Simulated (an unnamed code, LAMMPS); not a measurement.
# Site preference of N in place of O in glassy 72SiO2-6Al2O3-22SrO (mol %) (93 atoms)

Aim: make N in place of O at several sites of glassy 72SiO2-6Al2O3-22SrO (mol %) (93 atoms), relax each, and compare their energies.

Calculated with the unnamed code; Kohn-Sham DFT, PBE, PAW (set soft_1), plane waves.

## Step 1: The structure

The cell holds 93 atoms: 23 Si, 4 Al, 7 Sr and 59 O. Its edges and angles: a = 11.074 Å, b = 11.074 Å, c = 11.074 Å, α = 90.0°, β = 90.0°, γ = 90.0°. 93 atoms (23 Si, 4 Al, 7 Sr, 59 O) placed at random at 2.81 g/cm³, melted at 4000 K for 10 ps at fixed volume with the Morse and Coulomb pair potential with partial charges (Pedone, Malavasi, Menziani, Cormack and Segre, J. Phys. Chem. B 110, 11780 (2006)). Quenched from 4000 K to 300 K at 10 K/ps and fixed volume, held 10 ps at zero pressure, then minimised at fixed cell.

What the set-up can't give: The quench rate of 10 K/ps is orders of magnitude faster than experiment, which tends to freeze in extra defects. The starting topology of bonds comes from the classical model, and needn't be the one that DFT or experiment would give. Only the Γ point is sampled, in a cell whose shortest periodic width is 11 Å.

## Step 2: Single point at the start

The forces at the start show how far the geometry lies from a minimum of this functional.

The input, input.yaml:

```yaml
crystal:
  lattice:
    - [11.07404, 0.0, 0.0]
    - [0.0, 11.07404, 0.0]
    - [0.0, 0.0, 11.07404]
  atoms:
    - { symbol: Si, position: [0.12729, 0.55876, 0.60343] }
    - { symbol: Si, position: [0.72966, 0.11387, 0.06314] }
    - { symbol: Si, position: [0.37875, 0.56299, 0.22281] }
    - { symbol: Si, position: [0.47361, 0.42284, 0.59169] }
    - { symbol: Si, position: [0.08433, 0.20772, 0.29244] }
    - { symbol: Si, position: [0.86122, 0.60518, 0.50081] }
    - { symbol: Si, position: [0.77406, 0.38116, 0.98079] }
    - { symbol: Si, position: [0.72839, 0.35505, 0.48136] }
    - { symbol: Si, position: [0.40649, 0.06458, 0.84426] }
    - { symbol: Si, position: [0.78317, 0.8122, 0.64515] }
    - { symbol: Si, position: [0.64673, 0.94806, 0.43279] }
    - { symbol: Si, position: [0.2385, 0.53692, 0.97552] }
    - { symbol: Si, position: [0.25936, 0.39808, 0.41442] }
    - { symbol: Si, position: [0.42175, 0.34706, 0.86624] }
    - { symbol: Si, position: [0.24033, 0.08647, 0.6183] }
    - { symbol: Si, position: [0.87032, 0.86993, 0.03202] }
    - { symbol: Si, position: [0.05788, 0.33382, 0.02883] }
    - { symbol: Si, position: [0.996, 0.95376, 0.56507] }
    - { symbol: Si, position: [0.81399, 0.15841, 0.32398] }
    - { symbol: Si, position: [0.29367, 0.03233, 0.34919] }
    - { symbol: Si, position: [0.85257, 0.17723, 0.67122] }
    - { symbol: Si, position: [0.22506, 0.78474, 0.25331] }
    - { symbol: Si, position: [0.37414, 0.8463, 0.01175] }
    - { symbol: Al, position: [0.53039, 0.97531, 0.19616] }
    - { symbol: Al, position: [0.0965, 0.30163, 0.75731] }
    - { symbol: Al, position: [0.69067, 0.98808, 0.83369] }
    - { symbol: Al, position: [0.94845, 0.81031, 0.31187] }
    - { symbol: Sr, position: [0.56781, 0.61223, 0.83472] }
    - { symbol: Sr, position: [0.71387, 0.65721, 0.18956] }
    - { symbol: Sr, position: [0.38355, 0.77096, 0.54403] }
    - { symbol: Sr, position: [0.15304, 0.82522, 0.80773] }
    - { symbol: Sr, position: [0.55666, 0.33606, 0.19256] }
    - { symbol: Sr, position: [0.14322, 0.05528, 0.04042] }
    - { symbol: Sr, position: [0.93401, 0.58858, 0.85354] }
    - { symbol: O, position: [0.99111, 0.9111, 0.96946] }
    - { symbol: O, position: [0.06406, 0.25258, 0.15203] }
    - { symbol: O, position: [0.4685, 0.56486, 0.60565] }
    - { symbol: O, position: [0.73872, 0.4428, 0.10384] }
    - { symbol: O, position: [0.33337, 0.97764, 0.94314] }
    - { symbol: O, position: [0.1729, 0.09015, 0.27654] }
    - { symbol: O, position: [0.18374, 0.20638, 0.66802] }
    - { symbol: O, position: [0.7846, 0.67112, 0.61152] }
    - { symbol: O, position: [0.54269, 0.02621, 0.84938] }
    - { symbol: O, position: [0.1439, 0.44532, 0.04543] }
    - { symbol: O, position: [0.33641, 0.03908, 0.71781] }
    - { symbol: O, position: [0.46958, 0.36798, 0.72839] }
    - { symbol: O, position: [0.94798, 0.25872, 0.73772] }
    - { symbol: O, position: [0.594, 0.38581, 0.51787] }
    - { symbol: O, position: [0.76642, 0.98733, 0.99061] }
    - { symbol: O, position: [0.73878, 0.28332, 0.35173] }
    - { symbol: O, position: [0.713, 0.84997, 0.76194] }
    - { symbol: O, position: [0.13271, 0.97781, 0.61501] }
    - { symbol: O, position: [0.32955, 0.44112, 0.29106] }
    - { symbol: O, position: [0.36453, 0.36725, 0.50973] }
    - { symbol: O, position: [0.39204, 0.75667, 0.90724] }
    - { symbol: O, position: [0.08769, 0.76046, 0.25974] }
    - { symbol: O, position: [0.7813, 0.26217, 0.57744] }
    - { symbol: O, position: [0.18841, 0.5016, 0.48395] }
    - { symbol: O, position: [0.33074, 0.57166, 0.0854] }
    - { symbol: O, position: [0.98492, 0.90757, 0.43144] }
    - { symbol: O, position: [0.52096, 0.95966, 0.49471] }
    - { symbol: O, position: [0.48977, 0.87146, 0.08933] }
    - { symbol: O, position: [0.16247, 0.30032, 0.36907] }
    - { symbol: O, position: [0.99074, 0.5929, 0.5612] }
    - { symbol: O, position: [0.86518, 0.69029, 0.38225] }
    - { symbol: O, position: [0.15316, 0.6347, 0.92161] }
    - { symbol: O, position: [0.51077, 0.37732, 0.9704] }
    - { symbol: O, position: [0.51657, 0.56598, 0.23722] }
    - { symbol: O, position: [0.72922, 0.87533, 0.52812] }
    - { symbol: O, position: [0.92729, 0.3772, 0.99111] }
    - { symbol: O, position: [0.95555, 0.18058, 0.34928] }
    - { symbol: O, position: [0.80571, 0.47653, 0.47295] }
    - { symbol: O, position: [0.92607, 0.854, 0.65328] }
    - { symbol: O, position: [0.26694, 0.83266, 0.11687] }
    - { symbol: O, position: [0.19314, 0.67879, 0.63944] }
    - { symbol: O, position: [0.60189, 0.09523, 0.12316] }
    - { symbol: O, position: [0.4069, 0.04951, 0.26516] }
    - { symbol: O, position: [0.26526, 0.88932, 0.34959] }
    [... 9 atom lines left out ...]
    - { symbol: O, position: [0.31286, 0.44727, 0.8844] }
    - { symbol: O, position: [0.28358, 0.08789, 0.48091] }
    - { symbol: O, position: [0.87921, 0.8662, 0.17837] }
    - { symbol: O, position: [0.11247, 0.25731, 0.91692] }
    - { symbol: O, position: [0.74557, 0.46037, 0.86693] }
    - { symbol: O, position: [0.10972, 0.4542, 0.70668] }
kpoints:
  mp_grid: { grid: [1, 1, 1] }
hamiltonian:
  xc: pbe
  pseudopotentials: { kind: paw, paw: { folder: soft_1 } }
scf:
  occupations: { method: fermi_dirac, width: 0.05 }
output:
  forces: true
```

Started as:

```sh
$ dft run input.yaml --threads 4 --pin off --max-ram 8192MiB --backend cpu --events-out ev --progress --plain --runs-dir out
```

Numbers of over 12 decimals in the logs are rounded to 6 here.

Log:

```text
Engine: dft, aarch64-unknown-linux-gnu
Pseudopotentials: kind: paw
Pseudopotential: Si, paw, valence charge 4, recommended cutoff 420 eV (normal), soft_1/Si.paw
Pseudopotential: Al, paw, valence charge 3, recommended cutoff 420 eV (normal), soft_1/Al.paw
Pseudopotential: Sr, paw, valence charge 10, recommended cutoff 420 eV (normal), soft_1/Sr.paw
Pseudopotential: O, paw, valence charge 6, recommended cutoff 420 eV (normal), soft_1/O.paw
[... 5 lines on functional and potentials left out ...]
Crystal: 93 atoms, lattice volume = 1358.058 Å³
Basis set: ecut = 420 eV, 26745 PW (Γ), exchange–correlation on 150×150×150 points (8 copies of the dense FFT grid, shifted against one another)
Bands: 357, of which v1, the nominal top of the filled ones, is band 264 counted from 1 (263 counted from 0)
Symmetry: 1 space group operations
Space group: P1 (ITA 1), of the structure as read, at distance tolerance 1.1e-4 Å
k-points: 1
[... 9 lines on functional and potentials left out ...]
Initial density: superposition of atomic densities (chi_scale 0.1, normalization cell, long waves 25 % of neutral atoms (reshape's long-wave potential 1.25 eV rms, cloud 2.61 Å wide))
Initial wavefunctions: pseudopotential atomic-orbital guess
Functional: x = pbe(κ = 0.804, μ = 0.219515), c = pbe(β = 0.066725)
SCF iter   1: F=—  HF=-75222.621181 eV  |F-HF|=—  |Δ(HF+E_count)|=         —  Δρ=1.02e-1  dr2=1.64e2  ethr=3.10e-3  ⟨swp⟩=9.0  Hψ=2154  notcnv=0  defer=36
preconditioner: auto → Resta (q_TF=auto, 2.331 Å⁻¹)  ε∞=3.2  [insulator: Δε(μ)=1.641 eV  Ē_g=15.374 eV  σ=0.050 eV  W_gap=1.00  n_scr=256 (ndim 8)  ℏωp=22.8 eV  f_vac=0.046  D(μ)=0.00/eV (n_scr^D=0)  ε∞_Penn≈3.2]
SCF iter   2: F=—  HF=-75179.024466 eV  |F-HF|=—  |Δ(HF+E_count)|=    4.36e1  Δρ=4.08e-2  dr2=2.59e1  ethr=3.10e-3  ⟨swp⟩=3.0  Hψ=870  notcnv=0  defer=83
SCF iter   3: F=—  HF=-75172.967816 eV  |F-HF|=—  |Δ(HF+E_count)|=    6.06e0  Δρ=1.75e-2  dr2=6.96e0  ethr=3.10e-3  ⟨swp⟩=4.0  Hψ=859  notcnv=0  defer=33
automatic band count: iteration 3 solves 306 bands in place of 357: the levels show a gap, and the empty bands left out lie too high to hold charge; the band table lists the bands solved (type scf.n_extra_bands for more)
SCF iter   4: F=—  HF=-75171.537025 eV  |F-HF|=—  |Δ(HF+E_count)|=    1.43e0  Δρ=7.07e-3  dr2=5.75e-1  ethr=1.32e-3  ⟨swp⟩=5.0  Hψ=904  notcnv=0  defer=36
SCF iter   5: F=—  HF=-75171.546884 eV  |F-HF|=—  |Δ(HF+E_count)|=   9.86e-3  Δρ=3.38e-3  dr2=1.46e-1  ethr=1.09e-4  ⟨swp⟩=2.0  Hψ=489  notcnv=0  defer=36
SCF iter   6: F=—  HF=-75171.566873 eV  |F-HF|=—  |Δ(HF+E_count)|=   2.00e-2  Δρ=8.66e-4  dr2=1.33e-2  ethr=2.77e-5  ⟨swp⟩=2.0  Hψ=561  notcnv=0  defer=36
SCF iter   7: F=—  HF=-75171.576340 eV  |F-HF|=—  |Δ(HF+E_count)|=   9.47e-3  Δρ=6.31e-4  dr2=4.65e-3  ethr=2.52e-6  ⟨swp⟩=2.0  Hψ=511  notcnv=0  defer=36
SCF iter   8: F=—  HF=-75171.576918 eV  |F-HF|=—  |Δ(HF+E_count)|=   5.78e-4  Δρ=1.04e-4  dr2=2.00e-4  ethr=8.80e-7  ⟨swp⟩=2.0  Hψ=482  notcnv=0  defer=36
SCF iter   9: F=—  HF=-75171.577024 eV  |F-HF|=—  |Δ(HF+E_count)|=   1.05e-4  Δρ=7.92e-5  dr2=7.43e-5  ethr=3.78e-8  ⟨swp⟩=2.0  Hψ=505  notcnv=0  defer=36
SCF iter  10: F=—  HF=-75171.574985 eV  |F-HF|=—  |Δ(HF+E_count)|=   2.04e-3  Δρ=2.71e-5  dr2=1.06e-5  ethr=1.41e-8  ⟨swp⟩=2.0  Hψ=541  notcnv=0  defer=36
SCF iter  11: F=—  HF=-75171.574989 eV  |F-HF|=—  |Δ(HF+E_count)|=   3.69e-6  Δρ=9.14e-6  dr2=1.23e-6  ethr=2.00e-9  ⟨swp⟩=2.0  Hψ=481  notcnv=0  defer=36
SCF iter  12: F=—  HF=-75171.574989 eV  |F-HF|=—  |Δ(HF+E_count)|=   2.06e-7  Δρ=4.57e-6  dr2=2.68e-7  ethr=2.33e-10  ⟨swp⟩=2.0  Hψ=526  notcnv=0  defer=36
SCF iter  13: F=-75171.574989 eV  HF=-75171.574989 eV  |F-HF|=4.89e-9  |Δ(HF+E_count)|=   2.33e-8  Δρ=1.26e-6  dr2=2.45e-8  ethr=1.89e-11  ⟨swp⟩=5.0  Hψ=1174  notcnv=0
SCF 1 converged in 13 iterations: F = -75171.574989 eV  dr2 = 2.45e-8
  greatest PAW one-centre occupation: 0.986 electrons in one spin orbital (limit 2), on the Sr atom at site 32 (counted from 0), in its partial waves of l = 0
SCF converged after 13 iterations
Free energy (F): -75171.574989 eV
Harris-Foulkes:  -75171.574989 eV  (|F-HF|=4.89e-9)
Internal energy: -75171.574989 eV  (E = F + TS)
E sigma→0 (E₀):  -75171.574989 eV
Fermi energy:    5.941115 eV
--- Per-component energies (eV) ---
  E_band       = -2599.601936
  E_kinetic    = 12903.247248
  E_local      = -35925.838649  (includes V_loc(G=0)·N_el)
  E_nonlocal   = 5277.581162
  E_hartree    = 12946.444007
  E_xc         = -6954.706636
  E_vxc        = -7764.677088  (∫ρ·V_xc dr)
  E_paw        = -42139.613619  (= ΣΔE_a)
  E_vpaw       = -2982.844817  (= ΣTr[D̂ρ^β])
  E_aug_tail   = 0.048075  (compensation charges beyond the density's cutoff)
  E_ewald      = -21278.736577
  E_smearing   = -0.000000  (= −TS)
  E_closure    = -0.000000  (closes the sum)
  Σ components = -75171.574989   (vs F -75171.574989, Δ=0.00e0)
--- Forces (eV/Å), atoms counted from 1 ---
  atom   1  Si    -0.21251128    -1.54321550     0.11095529
  atom   2  Si     0.51863207     0.20969878     1.18122712
  atom   3  Si    -1.94219648     0.10660581    -0.55798022
  atom   4  Si    -0.76891828     0.49619884     0.33955201
  atom   5  Si     0.59613766     0.22184767    -0.71992110
  atom   6  Si     0.64953926     1.30845766     0.21187527
  atom   7  Si     0.79283160    -0.88568323     0.82867852
  atom   8  Si     0.51630955    -1.23228799     0.83571997
  atom   9  Si     0.25284952     0.45172269     0.16635422
  atom  10  Si     1.18335603     1.58777690    -1.96437102
  atom  11  Si    -0.44847826     0.30346593    -0.00845937
  atom  12  Si     0.30865121    -1.74268540     0.97407591
  atom  13  Si     0.66727188     1.03767448     0.12007909
  atom  14  Si    -0.29585704     0.41611991     0.13825112
[...]
atom  92  O     -0.07464959     1.58880924    -1.68195210
  atom  93  O     -0.28230440     0.02274823     0.62757676
  max |Σ_I F_I| component: 4.84e-5 eV/Å
```

Run time: 19 s. Hardware: 4 threads of Arm Neoverse V1, shared host; peak memory 1.6 GiB; 71 s of CPU time.

Reading the cycles: dr2 is the Hartree energy of the density residual (eV), the measure of convergence; HF is the Harris–Foulkes estimate of the energy, which meets the free energy F at convergence.

The r.m.s. force at the start is 0.87 eV/Å.

## Step 3: Relaxation

With the cell held, the atoms are moved downhill towards a nearby minimum.

The input, input.yaml:

```yaml
crystal:
  lattice:
    - [11.07404, 0.0, 0.0]
    - [0.0, 11.07404, 0.0]
    - [0.0, 0.0, 11.07404]
  atoms:
    [... the 93 atom lines of step 2 ...]
kpoints:
  mp_grid: { grid: [1, 1, 1] }
hamiltonian:
  xc: pbe
  pseudopotentials: { kind: paw, paw: { folder: soft_1 } }
scf:
  occupations: { method: fermi_dirac, width: 0.05 }
output:
  forces: true
relax:
  f_tol: 0.05
  max_steps: 120
```

Log:

```text
[...]
Crystal: 93 atoms, lattice volume = 1358.058 Å³
Basis set: ecut = 420 eV, 26745 PW (Γ), exchange–correlation on 150×150×150 points (8 copies of the dense FFT grid, shifted against one another)
Bands: 357, of which v1, the nominal top of the filled ones, is band 264 counted from 1 (263 counted from 0)
Symmetry: 1 space group operations
[...]
k-points: 1
[...]
SCF iter   1: F=—  HF=-75222.621181 eV  |F-HF|=—  |Δ(HF+E_count)|=         —  Δρ=1.02e-1  dr2=1.64e2  ethr=3.10e-3  ⟨swp⟩=9.0  Hψ=2154  notcnv=0  defer=36
[...]
SCF iter  10: F=-75171.574986 eV  HF=-75171.574984 eV  |F-HF|=1.26e-6  |Δ(HF+E_count)|=   8.53e-7  Δρ=2.53e-5  dr2=1.01e-5  ethr=1.18e-8  ⟨swp⟩=5.0  Hψ=1070  notcnv=0
SCF 1 converged in 10 iterations: F = -75171.574986 eV  dr2 = 1.01e-5
[...]
relax step   1: F+E_penalty+E_count = -75171.57498551 eV  Δ(F+E_penalty+E_count) = +0.000e0 eV  max|allowed force component| = 3.148e0 eV/Å  Δτ_max = 0.0000 Å  (10 SCF iters, dr2 threshold 6.25e-5 eV, accepted)
[...]
relax step   2: F+E_penalty+E_count = -75174.01339601 eV  Δ(F+E_penalty+E_count) = -2.438e0 eV  max|allowed force component| = 1.435e0 eV/Å  Δτ_max = 0.1950 Å  (6 SCF iters, dr2 threshold 1.00e-4 eV, accepted)
[...]
relax step   3: F+E_penalty+E_count = -75175.46470469 eV  Δ(F+E_penalty+E_count) = -1.451e0 eV  max|allowed force component| = 7.829e-1 eV/Å  Δτ_max = 0.1704 Å  (7 SCF iters, dr2 threshold 1.00e-4 eV, accepted)
relax step   4: F+E_penalty+E_count = -75176.01885420 eV  Δ(F+E_penalty+E_count) = -5.541e-1 eV  max|allowed force component| = 4.877e-1 eV/Å  Δτ_max = 0.2000 Å  (6 SCF iters, dr2 threshold 1.00e-4 eV, accepted)
relax step   5: F+E_penalty+E_count = -75176.11912289 eV  Δ(F+E_penalty+E_count) = -1.003e-1 eV  max|allowed force component| = 3.710e-1 eV/Å  Δτ_max = 0.2000 Å  (6 SCF iters, dr2 threshold 7.08e-5 eV, accepted)
relax step   6: F+E_penalty+E_count = -75176.19860110 eV  Δ(F+E_penalty+E_count) = -7.948e-2 eV  max|allowed force component| = 1.603e-1 eV/Å  Δτ_max = 0.2000 Å  (7 SCF iters, dr2 threshold 5.34e-5 eV, accepted)
relax step   7: F+E_penalty+E_count = -75176.16244830 eV  Δ(F+E_penalty+E_count) = +3.615e-2 eV  max|allowed force component| = 4.450e-1 eV/Å  Δτ_max = 0.2000 Å  (8 SCF iters, dr2 threshold 4.80e-6 eV, rejected (line search))
relax step   8: F+E_penalty+E_count = -75176.23009591 eV  Δ(F+E_penalty+E_count) = -3.149e-2 eV  max|allowed force component| = 7.165e-2 eV/Å  Δτ_max = 0.0882 Å  (10 SCF iters, accepted)
[...]
relax step   9: F+E_penalty+E_count = -75176.23356045 eV  Δ(F+E_penalty+E_count) = -3.465e-3 eV  max|allowed force component| = 2.586e-2 eV/Å  Δτ_max = 0.0296 Å  (9 SCF iters, accepted)
SCF converged after 9 iterations
Free energy (F): -75176.233560 eV
[...]
Internal energy: -75176.233560 eV  (E = F + TS)
E sigma→0 (E₀):  -75176.233560 eV
Fermi energy:    5.704842 eV
[...]
--- Forces (eV/Å), atoms counted from 1 ---
  atom   1  Si     0.00462831     0.01543953    -0.00599582
  atom   2  Si    -0.00792296    -0.00497814    -0.00448639
  atom   3  Si     0.01045781     0.00682932    -0.00143702
  atom   4  Si     0.00375718    -0.01081048    -0.00101270
  atom   5  Si     0.00183808     0.00793707    -0.00010488
  atom   6  Si    -0.00204637     0.00405148    -0.00213350
  atom   7  Si     0.00119997    -0.00817316    -0.00576950
  atom   8  Si     0.00349384     0.00794216     0.00687014
  atom   9  Si    -0.00514120     0.00193803    -0.01125767
  atom  10  Si     0.00593763    -0.00105860    -0.01051658
  atom  11  Si     0.00157677    -0.01709150     0.00533813
  atom  12  Si    -0.02410912     0.00025310    -0.00258450
  atom  13  Si    -0.00634044     0.00796509     0.00481815
  atom  14  Si     0.02586387     0.01347622     0.00708657
[...]
atom  92  O     -0.00456970    -0.00631046     0.00684255
  atom  93  O      0.00221157     0.00723683    -0.00119016
  max |Σ_I F_I| component: 7.62e-5 eV/Å
--- Relaxed structure (9 steps of the walk, 8 accepted, 0 SCFs on fresh bases) ---
  F+E_penalty+E_count = -75176.23356045 eV   max|allowed force component| = 2.586e-2 eV/Å
  atoms:
    - { symbol: Si, position: [0.132336, 0.556695, 0.603228] }
    - { symbol: Si, position: [0.733761, 0.117396, 0.069778] }
    - { symbol: Si, position: [0.382175, 0.569310, 0.215057] }
    - { symbol: Si, position: [0.467919, 0.430367, 0.590440] }
[...]
- { symbol: O, position: [0.120875, 0.445586, 0.698931] }
```

The job ended after 1.9 min (4 threads; peak memory 1.6 GiB; 7.2 min of CPU time).

The relaxation converged after 9 steps, 4.66 eV below its start, with a largest force component of 0.026 eV/Å.

[end of part 1 of 3]

[Logs are printed without paths, hosts, clocks, repeated set-up lines and the standing remarks that a program may print on its own settings, such as how far it seeks lower states.]

[Hosts, paths, dates, database ids (printed as entryN), source tags and the programs' standing remarks are cut or masked in the printed files.]
